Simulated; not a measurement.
# IrO2 (rutile): which axis gives way under pressure?

Cell and atoms of rutile IrO2 are relaxed at set pressures, to see how each axis shrinks. The phase is followed to these pressures whether or not it stays the stable one.

Calculated with an electronic-structure code, PBEsol, PAW files of the set soft_1, cutoff 600 eV, Fermi–Dirac smearing 0.05 eV, k-mesh 10×10×14, no spin polarisation, no spin-orbit coupling.

Reference cell, relaxed at zero pressure with PBEsol (P4_2/mnm): a = 4.4718 Å, b = 4.4718 Å, c = 3.1536 Å, α = 90.00°, β = 90.00°, γ = 90.00°.

```csv
atom,x,y,z
Ir,0.0000,0.0000,0.0000
Ir,0.5000,0.5000,0.5000
O,0.3088,0.3088,0.0000
O,0.1912,0.8088,0.5000
O,0.6912,0.6912,0.0000
O,0.8088,0.1912,0.5000
```

| P (GPa) | a (Å) | c (Å) | c/a |
| --- | --- | --- | --- |
| −3.99 | 4.4982 | 3.1613 | 0.7028 |
| 0.01 | 4.4718 | 3.1536 | 0.7052 |
| 5.00 | 4.4411 | 3.1450 | 0.7082 |
| 15.00 | 4.3860 | 3.1300 | 0.7136 |
| 20.00 | 4.3609 | 3.1233 | 0.7162 |
| 30.00 | 4.3149 | 3.1115 | 0.7211 |

**Question.** Give the linear compressibility of each axis at zero pressure, and the edges at 9.99 GPa, a row left out above.

Least squares with l = l0 + l1 P + l2 P² gives for a: l0 = 4.4722 Å, l1 = −6.279e−3 Å/GPa, l2 = 3.48e−5 Å/GPa², so β = −l1/l0 = 1.404 × 10⁻³ GPa⁻¹ and the withheld edge is 4.4129 Å. The run itself gives 4.4126 Å, so the estimate misses by 0.0003 Å; the fitted rows themselves lie up to 0.0005 Å off the law.

Least squares with l = l0 + l1 P + l2 P² gives for c: l0 = 3.1538 Å, l1 = −1.780e−3 Å/GPa, l2 = 1.25e−5 Å/GPa², so β = −l1/l0 = 0.565 × 10⁻³ GPa⁻¹ and the withheld edge is 3.1372 Å. The run itself gives 3.1372 Å, so the estimate misses by 0.0000 Å, a rounding's worth.

The compressibilities add to the volume compressibility, 2β_a + β_c = 3.373 × 10⁻³ GPa⁻¹, or B0 ≈ 296 GPa; a parabola over so wide a range errs a few per cent to the stiff side. The a axis is the softest, 2.5 times as compressible as c.

Measured cost of this study's runs, whether or not they are used above (cell relaxation, PBEsol, IrO2, 6 atoms, k-mesh 10×10×14, cutoff 600 eV): 8 runs, 14 to 52 s each, on 4 threads of Arm Neoverse V2, shared host.

[Logs are printed without paths, hosts, clocks, repeated set-up lines and the standing remarks that a program may print on its own settings, such as how far it seeks lower states.]
